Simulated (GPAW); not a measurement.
Entries from a set of simulations; values are calculated unless marked as measured.

```
! title: Core-hole calculation of the F K edge in CsHF2 (I4/mcm)
! method: X-ray absorption from dipole matrix elements to empty bands, plane-wave PAW LDA (and 1 further level or step)
! program: GPAW 26.7.0
! settings of one run: absorber element F, edge K, core hole FCH, cutoff 500 eV, 4×4×4 k-mesh, smearing width 0.02 eV, charge keyword 0 e, hole distance 5.814 Å, k mesh spectrum 5×5×5, empty bands 89, core width tabulated 0.2089 eV
! cost: 4 runs, 2.4 min in all on 4 MPI ranks of Intel Xeon Platinum 8488C (Sapphire Rapids), shared host (the runs of this entry)
! notes: The holes are only 5.8 Å apart, so the shape is probably not converged with cell size; no larger cell was run here. The mesh is coarse (0.29 Å⁻¹ between points), so small maxima may be mesh ripples. The structure is a computed Materials Project entry and may be a hypothetical form.
! absorber and edge: F K, atom 3 of the ground-state input (counted from 1)
! surroundings: 1 H at 1.14 Å and 4 Cs at 3.08 Å (5-fold, site symmetry m2m)
! highest intensity below 16 eV: 6.7 eV above the zero, height 2.62
! photon energy of the zero, with the added terms: 680.5 eV (raw 690.4 eV; LDA puts this hole about 5 eV below PBE, itself good to a few eV)
CELL_PARAMETERS angstrom
-3.05630 3.05630 3.88883
3.05630 -3.05630 3.88883
3.05630 3.05630 -3.88883
ATOMIC_POSITIONS crystal
Cs 0.25000 0.25000 0.00000
Cs 0.75000 0.75000 0.00000
F 0.13199 0.36801 0.50000
F 0.63199 0.13199 0.76397
F 0.86801 0.63199 0.50000
F 0.36801 0.86801 0.23603
H 0.00000 0.50000 0.50000
H 0.50000 0.00000 0.50000
```

[Logs are printed without paths, hosts, clocks, repeated set-up lines and the standing remarks that a program may print on its own settings, such as how far it seeks lower states.]

[Hosts, paths, dates, database ids (printed as entryN), source tags and the programs' standing remarks are cut or masked in the printed files.]

[Lists of maxima count a maximum above −3 eV only where it reaches 4 % of the highest in the window and stands out from its surroundings by 2 % of it (1.5 % where it reaches 55 %); shoulders and weaker maxima are passed over, and of the rest the first, up to two pre-edge ones and the few strongest are named.]
